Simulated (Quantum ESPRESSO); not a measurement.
# Projected density of states of magnetic TmPd

Wanted: the exchange-split electronic structure of TmPd.

Main program and level: Quantum ESPRESSO 7.5; PBE; plane waves with SSSP 1.3 efficiency PBE potentials, no spin-orbit coupling.

## 1. Set-up

It takes space group Pm-3m (No. 221, cubic). The conventional cell has a = 3.437 Å, b = 3.437 Å, c = 3.437 Å, α = 90.00°, β = 90.00°, γ = 90.00°. Nearest to Tm lie 8 Pd at 2.98 Å. Nearest to Pd lie 8 Tm at 2.98 Å. Farther neighbours are not listed.

The cell comes from the Crystallography Open Database.

## 2. Ground-state run

This state came out lowest in a comparison of starts that is told elsewhere.

Contents of pw.in:

```
&CONTROL
  calculation = 'scf'
  prefix = 'pwscf'
  outdir = './tmp'
  pseudo_dir = './pseudo'
  disk_io = 'low'
/
&SYSTEM
  ibrav = 0
  celldm(1) = 8
  nat = 2
  ntyp = 2
  ecutwfc = 60
  ecutrho = 400
  nbnd = 33
  occupations = 'smearing'
  smearing = 'fd'
  degauss = 0.00999582
  nspin = 2
  starting_magnetization(1) = 0.087
  starting_magnetization(2) = 0
/
&ELECTRONS
  conv_thr = 4d-09
  electron_maxstep = 150
  mixing_beta = 0.3
/
ATOMIC_SPECIES
Tm    168.9342 Tm.paw.z_23.atompaw.wentzcovitch.v1.2.upf
Pd    106.4200 Pd_ONCV_PBE-1.0.oncvpsp.upf
CELL_PARAMETERS alat
   0.8118735862923    0.0000000000000    0.0000000000000
   0.0000000000000    0.8118735862923    0.0000000000000
   0.0000000000000    0.0000000000000    0.8118735862923
ATOMIC_POSITIONS crystal
Tm      0.5000000000    0.5000000000    0.5000000000
Pd      0.0000000000    0.0000000000    0.0000000000
K_POINTS automatic
8 8 8 0 0 0
```

The run is started by

```bash
> OMP_NUM_THREADS=1 mpirun -n 4 pw.x -nk 4 -in pw.in > pw.out
```

The program printed:

```text
Program PWSCF v.7.5 starts

     file Tm.paw.z_23.atompaw.wentzcovitch.v1.2.upf: wavefunction(s)  6S 0P 5D 0D 4F 0F renormalized
     Message from routine setup:
     using ibrav=0 with symmetry is DISCOURAGED, use correct ibrav instead

     K-points division:     npool     =       4
     Subspace diagonalization in iterative solution of the eigenvalue problem:

     bravais-lattice index     =            0
     lattice parameter (alat)  =       8.0000  a.u.
     unit-cell volume          =     273.9903 (a.u.)^3
     number of atoms/cell      =            2
     number of atomic types    =            2
     number of electrons       =        41.00
     number of Kohn-Sham states=           33
     kinetic-energy cutoff     =      60.0000  Ry
     charge density cutoff     =     400.0000  Ry
     scf convergence threshold =      4.0E-09
     mixing beta               =       0.3000
     number of iterations used =            8  plain     mixing
     Exchange-correlation= PBE
                           (   1   4   3   4   0   0   0)

     celldm(1)=   8.000000  celldm(2)=   0.000000  celldm(3)=   0.000000
     celldm(4)=   0.000000  celldm(5)=   0.000000  celldm(6)=   0.000000

     crystal axes: (cart. coord. in units of alat)
               a(1) = (   0.811874   0.000000   0.000000 )
               a(2) = (   0.000000   0.811874   0.000000 )
               a(3) = (   0.000000   0.000000   0.811874 )

     reciprocal axes: (cart. coord. in units 2 pi/alat)
               b(1) = (  1.231719  0.000000  0.000000 )
               b(2) = (  0.000000  1.231719  0.000000 )
               b(3) = (  0.000000  0.000000  1.231719 )

     PseudoPot. # 1 for Tm read from file:
     Tm.paw.z_23.atompaw.wentzcovitch.v1.2.upf
     Pseudo is Projector augmented-wave + core cor, Zval = 23.0

     PseudoPot. # 2 for Pd read from file:
     Pd_ONCV_PBE-1.0.oncvpsp.upf
     Pseudo is Norm-conserving, Zval = 18.0

     atomic species   valence    mass     pseudopotential
     Tm               23.00   168.93420     Tm( 1.00)
     Pd               18.00   106.42000     Pd( 1.00)

     Starting magnetic structure
     atomic species   magnetization
     Tm              0.087
     Pd              0.000

     48 Sym. Ops., with inversion, found

   Cartesian axes

     site n.     atom                  positions (alat units)
         1        Tm     tau(   1) = (   0.4059368   0.4059368   0.4059368  )
         2        Pd     tau(   2) = (   0.0000000   0.0000000   0.0000000  )

     number of k points=    35  Fermi-Dirac smearing, width (Ry)=  0.0100
                       cart. coord. in units 2pi/alat
        k(    1) = (   0.0000000   0.0000000   0.0000000), wk =   0.0019531
        k(    2) = (   0.0000000   0.0000000   0.1539649), wk =   0.0117188
        k(    3) = (   0.0000000   0.0000000   0.3079297), wk =   0.0117188
        k(    4) = (   0.0000000   0.0000000   0.4618946), wk =   0.0117188
        k(    5) = (   0.0000000   0.0000000  -0.6158594), wk =   0.0058594
        [... 30 further k-points ...]

     Dense  grid:    37121 G-vectors     FFT dimensions: (  45,  45,  45)

     Smooth grid:    17077 G-vectors     FFT dimensions: (  36,  36,  36)

     Generating pointlists ...
     new r_m :   0.2900 (alat units)  2.3202 (a.u.) for type    1
     new r_m :   0.2900 (alat units)  2.3202 (a.u.) for type    2

     Initial potential from superposition of free atoms

     starting charge      40.9953, renormalised to      41.0000
     Starting wfcs are   42 randomized atomic wfcs
     Checking if some PAW data can be deallocated...

     Self-consistent Calculation

     iteration #  1     ecut=    60.00 Ry     beta= 0.30
     Davidson diagonalization with overlap
     ethr =  1.00E-02,  avg # of iterations =  6.4

     total energy              =   -1199.20457204 Ry
     estimated scf accuracy    <       0.73085343 Ry

     total magnetization       =     0.59 Bohr mag/cell
     absolute magnetization    =     0.62 Bohr mag/cell

     iteration #  2     ecut=    60.00 Ry     beta= 0.30
     Davidson diagonalization with overlap
     ethr =  1.78E-03,  avg # of iterations =  2.1

     total energy              =   -1198.25325355 Ry
     estimated scf accuracy    <      20.82978764 Ry

     total magnetization       =     5.08 Bohr mag/cell
     absolute magnetization    =     5.10 Bohr mag/cell

     [... further iterations left out ...]

     iteration # 16     ecut=    60.00 Ry     beta= 0.30
     Davidson diagonalization with overlap
     ethr =  1.46E-10,  avg # of iterations =  1.3

     total energy              =   -1199.68470348 Ry
     estimated scf accuracy    <          7.0E-09 Ry

     total magnetization       =     1.41 Bohr mag/cell
     absolute magnetization    =     1.45 Bohr mag/cell

     iteration # 17     ecut=    60.00 Ry     beta= 0.30
     Davidson diagonalization with overlap
     ethr =  1.71E-11,  avg # of iterations =  2.1

     Magnetic moment per site  (integrated on atomic sphere of radius R)
     atom   1 (R=0.290)  charge= 20.9317  magn=  1.4206
     atom   2 (R=0.290)  charge= 17.0565  magn=  0.0028

     End of self-consistent calculation

     [... lines left out ...]
     the Fermi energy is    17.6491 ev

!    total energy              =   -1199.68470348 Ry
     estimated scf accuracy    <          2.3E-09 Ry
     smearing contrib. (-TS)   =      -0.03536279 Ry
     internal energy E=F+TS    =   -1199.64934069 Ry

     The total energy is F=E-TS. E is the sum of the following terms:
     one-electron contribution =    -360.01186671 Ry
     hartree contribution      =     183.56724701 Ry
     xc contribution           =     -60.53024832 Ry
     ewald contribution        =    -474.86113991 Ry
     one-center paw contrib.   =    -487.81333277 Ry

     total magnetization       =     1.41 Bohr mag/cell
     absolute magnetization    =     1.45 Bohr mag/cell

     convergence has been achieved in  17 iterations

=------------------------------------------------------------------------------=
   JOB DONE.
=------------------------------------------------------------------------------=
```

It took 52 s on 4 MPI ranks of Arm Neoverse V1, shared host; peak memory 0.74 GiB.

Spin moment in the atom's sphere by atom:

```tsv
atom	spin moment in the atom's sphere (μB)
Tm1	1.42
Pd2	0.00
```

Read from the output:

```yaml
smearing_term_ts: 0.4811 eV
magnetization: 1.41 μB
absolute_magnetization: 1.446 μB
final_state: ferromagnetic
```

## 3. Post-processing

Contents of projwfc.in:

```
&PROJWFC
  prefix = 'pwscf'
  outdir = './tmp'
  filpdos = 'pdos'
  ngauss = 0
  degauss = 0.01
  DeltaE = 0.05
  Emin = 8.65
  Emax = 22.65
/
```

The run is started by

```bash
> OMP_NUM_THREADS=1 mpirun -n 4 projwfc.x -nk 4 -in projwfc.in > projwfc.out
```

The program printed:

```text
[banner, memory and clock lines left out]
Program PROJWFC v.7.5 starts

     [... lines left out ...]
     file Tm.paw.z_23.atompaw.wentzcovitch.v1.2.upf: wavefunction(s)  6S 0P 5D 0D 4F 0F renormalized

     IMPORTANT: XC functional enforced from input :
     Exchange-correlation= PBE
                           (   1   4   3   4   0   0   0)
     Any further DFT definition will be discarded
     Please, verify this is what you really want

     G-vector sticks info

     Gaussian broadening (read from input): ngauss,degauss=   0    0.010000

     Calling projwave ....

  Problem Sizes
  natomwfc =           42
  nbnd     =           33
  nkstot   =           70
  npwx     =         2176
  nkb      =           50

     Atomic states used for projection
     (read from pseudopotential files):

     state #   1: atom   1 (Tm ), wfc  1 (l=0 m= 1)
     state #   2: atom   1 (Tm ), wfc  2 (l=0 m= 1)
     state #   3: atom   1 (Tm ), wfc  3 (l=1 m= 1)
     state #   4: atom   1 (Tm ), wfc  3 (l=1 m= 2)
     state #   5: atom   1 (Tm ), wfc  3 (l=1 m= 3)
     state #   6: atom   1 (Tm ), wfc  4 (l=1 m= 1)
     state #   7: atom   1 (Tm ), wfc  4 (l=1 m= 2)
     state #   8: atom   1 (Tm ), wfc  4 (l=1 m= 3)
     state #   9: atom   1 (Tm ), wfc  5 (l=2 m= 1)
     state #  10: atom   1 (Tm ), wfc  5 (l=2 m= 2)
     state #  11: atom   1 (Tm ), wfc  5 (l=2 m= 3)
     state #  12: atom   1 (Tm ), wfc  5 (l=2 m= 4)
     state #  13: atom   1 (Tm ), wfc  5 (l=2 m= 5)
     state #  14: atom   1 (Tm ), wfc  6 (l=2 m= 1)
     state #  15: atom   1 (Tm ), wfc  6 (l=2 m= 2)
     state #  16: atom   1 (Tm ), wfc  6 (l=2 m= 3)
     state #  17: atom   1 (Tm ), wfc  6 (l=2 m= 4)
     state #  18: atom   1 (Tm ), wfc  6 (l=2 m= 5)
     state #  19: atom   1 (Tm ), wfc  7 (l=3 m= 1)
     state #  20: atom   1 (Tm ), wfc  7 (l=3 m= 2)
     state #  21: atom   1 (Tm ), wfc  7 (l=3 m= 3)
     state #  22: atom   1 (Tm ), wfc  7 (l=3 m= 4)
     state #  23: atom   1 (Tm ), wfc  7 (l=3 m= 5)
     state #  24: atom   1 (Tm ), wfc  7 (l=3 m= 6)
     state #  25: atom   1 (Tm ), wfc  7 (l=3 m= 7)
     state #  26: atom   1 (Tm ), wfc  8 (l=3 m= 1)
     state #  27: atom   1 (Tm ), wfc  8 (l=3 m= 2)
     state #  28: atom   1 (Tm ), wfc  8 (l=3 m= 3)
     state #  29: atom   1 (Tm ), wfc  8 (l=3 m= 4)
     state #  30: atom   1 (Tm ), wfc  8 (l=3 m= 5)
     state #  31: atom   1 (Tm ), wfc  8 (l=3 m= 6)
     state #  32: atom   1 (Tm ), wfc  8 (l=3 m= 7)
     state #  33: atom   2 (Pd ), wfc  1 (l=0 m= 1)
     state #  34: atom   2 (Pd ), wfc  2 (l=1 m= 1)
     state #  35: atom   2 (Pd ), wfc  2 (l=1 m= 2)
     state #  36: atom   2 (Pd ), wfc  2 (l=1 m= 3)
     state #  37: atom   2 (Pd ), wfc  3 (l=0 m= 1)
     state #  38: atom   2 (Pd ), wfc  4 (l=2 m= 1)
     state #  39: atom   2 (Pd ), wfc  4 (l=2 m= 2)
     state #  40: atom   2 (Pd ), wfc  4 (l=2 m= 3)
     state #  41: atom   2 (Pd ), wfc  4 (l=2 m= 4)
     state #  42: atom   2 (Pd ), wfc  4 (l=2 m= 5)

 [... projections of the bands left out ...]

Lowdin Charges:

     Atom #   1: total charge =  23.6529, s =  2.6102, p =  5.9160, d =  2.2763, f = 12.8504
                 spin up      =  12.5263, s =  1.3044,
                 spin up      =  12.5263, p =  2.9599, pz=  0.9866, px=  0.9866, py=  0.9866,
                 spin up      =  12.5263, d =  1.1462, dz2=  0.1883, dxz=  0.2566, dyz=  0.2566, dx2-y2=  0.1883, dxy=  0.2566,
                 spin up      =  12.5263, f =  7.1157, fz3=  1.0275, fxz2=  1.0111, fyz2=  1.0111, fzx2-zy2=  1.0013, fxyz=  1.0294, fx3-3xy2=  1.0177, f3yx2-y3=  1.0177,
                 spin down    =  11.1266, s =  1.3058,
                 spin down    =  11.1266, p =  2.9561, pz=  0.9854, px=  0.9854, py=  0.9854,
                 spin down    =  11.1266, d =  1.1301, dz2=  0.1866, dxz=  0.2523, dyz=  0.2523, dx2-y2=  0.1866, dxy=  0.2523,
                 spin down    =  11.1266, f =  5.7346, fz3=  0.8339, fxz2=  0.8253, fyz2=  0.8253, fzx2-zy2=  0.8201, fxyz=  0.7727, fx3-3xy2=  0.8287, f3yx2-y3=  0.8287,
                 polarization =   1.3996, s = -0.0014, p =  0.0038, d =  0.0161, f =  1.3811
     Atom #   2: total charge =  17.2326, s =  2.6534, p =  5.7715, d =  8.8077, f =  0.0000
                 spin up      =   8.6247, s =  1.3275,
                 spin up      =   8.6247, p =  2.8858, pz=  0.9619, px=  0.9619, py=  0.9619,
                 spin up      =   8.6247, d =  4.4114, dz2=  0.8713, dxz=  0.8896, dyz=  0.8896, dx2-y2=  0.8713, dxy=  0.8896,
                 spin up      =   8.6247, f =  0.0000, fz3=  0.0000, fxz2=  0.0000, fyz2=  0.0000, fzx2-zy2=  0.0000, fxyz=  0.0000, fx3-3xy2=  0.0000, f3yx2-y3=  0.0000,
                 spin down    =   8.6079, s =  1.3259,
                 spin down    =   8.6079, p =  2.8857, pz=  0.9619, px=  0.9619, py=  0.9619,
                 spin down    =   8.6079, d =  4.3963, dz2=  0.8696, dxz=  0.8857, dyz=  0.8857, dx2-y2=  0.8696, dxy=  0.8857,
                 spin down    =   8.6079, f =  0.0000, fz3=  0.0000, fxz2=  0.0000, fyz2=  0.0000, fzx2-zy2=  0.0000, fxyz=  0.0000, fx3-3xy2=  0.0000, f3yx2-y3=  0.0000,
                 polarization =   0.0168, s =  0.0016, p =  0.0001, d =  0.0151, f =  0.0000
     Spilling Parameter:   0.0028
```

Run time: 2.6 s. Hardware: 4 MPI ranks; peak memory 0.3 GiB; 11 s of CPU time.

The density of states has structure finer than the step of the table below, so its rows give means over 0.5 eV, whole bins alone (the curve runs from -9.00 to 5.05 eV). Peaks (eV: height): up -3.20: 4.58, -1.30: 22.7; down -3.15: 4.46, -0.20: 23.6; Tm1 f up -1.30: 21.3; Tm1 f down -0.20: 22.1; Pd2 d up -3.70: 2.08, -3.20: 3.79, -1.25: 0.611.

Gaussian broadening of 0.136 eV on the SCF mesh. Density of states against energy, zero at the Fermi level; means over each step; values in states/eV/cell:

```tsv
energy (eV)	up	down	Tm1 f up	Tm1 f down	Pd2 d up	Pd2 d down
-7.0	0	0	0	0	0	0
-6.5	0.00478	0.00420	0	0	0	0
-6.0	0.0580	0.0545	0	0	1.6e-4	1.3e-4
-5.5	0.0594	0.0597	0	0	5.7e-4	5.3e-4
-5.0	0.180	0.176	1.4e-4	1.0e-4	0.00751	0.00718
-4.5	0.243	0.222	0.00103	6.1e-4	0.0815	0.0710
-4.0	1.96	1.89	0.0241	0.0137	1.24	1.19
-3.5	2.40	2.36	0.0407	0.0231	1.86	1.84
-3.0	4.03	3.91	0.132	0.0535	3.32	3.30
-2.5	1.57	1.74	0.0997	0.0424	1.24	1.46
-2.0	0.758	0.721	0.106	0.0185	0.373	0.433
-1.5	9.46	0.301	8.79	0.0189	0.217	0.0687
-1.0	4.84	0.604	4.27	0.125	0.248	0.163
-0.5	0.781	5.05	0.0683	4.48	0.214	0.114
0.0	0.162	9.33	0.00621	8.62	0.00739	0.188
0.5	0.647	0.586	0.0122	0.0743	0.105	0.0758
1.0	0.682	0.787	0.00811	0.0437	0.0980	0.109
1.5	0.510	0.380	0.00282	0.00795	0.0413	0.0278
2.0	1.27	1.22	0.00284	0.0101	0.140	0.128
2.5	0.529	0.660	8.2e-4	0.00234	0.0518	0.0696
3.0	0.872	0.802	0.00227	0.00549	0.0497	0.0432
3.5	0.678	0.702	0.00168	0.00420	0.0353	0.0396
4.0	0.700	0.605	0.00176	0.00362	0.0352	0.0263
4.5	0.635	0.842	0.00201	0.00466	0.0395	0.0522
```

## 4. Results

```
state                      : ferromagnetic
largest moment in a sphere : 1.42 μB
```

In words: The most distinct maxima of the density of states (up) lie at -3.20 and -1.30 eV, the highest at -1.30 eV. These are Kohn–Sham states without spin–orbit coupling, on the mesh of the self-consistent run. Open 4f shells have many stationary orbital fillings, so the state need not be the lowest, and spin-only moments miss the orbital part. Without a U the 4f states are treated as itinerant, which they seldom are. Energies are free energies at an electronic temperature of 1580 K, which lowers moments and differences where the moments are itinerant.

[Logs and program files are shortened in this print: banners, set-up blocks, solver, clock and traceback lines can be left out without a mark of their own.]

[Logs are printed without paths, hosts, clocks, repeated set-up lines and the standing remarks that a program may print on its own settings, such as how far it seeks lower states.]

[Hosts, paths, dates, database ids (printed as entryN), source tags and the programs' standing remarks are cut or masked in the printed files.]

[Where a cell is said to come from a database of computed structures, the database is the Materials Project.]
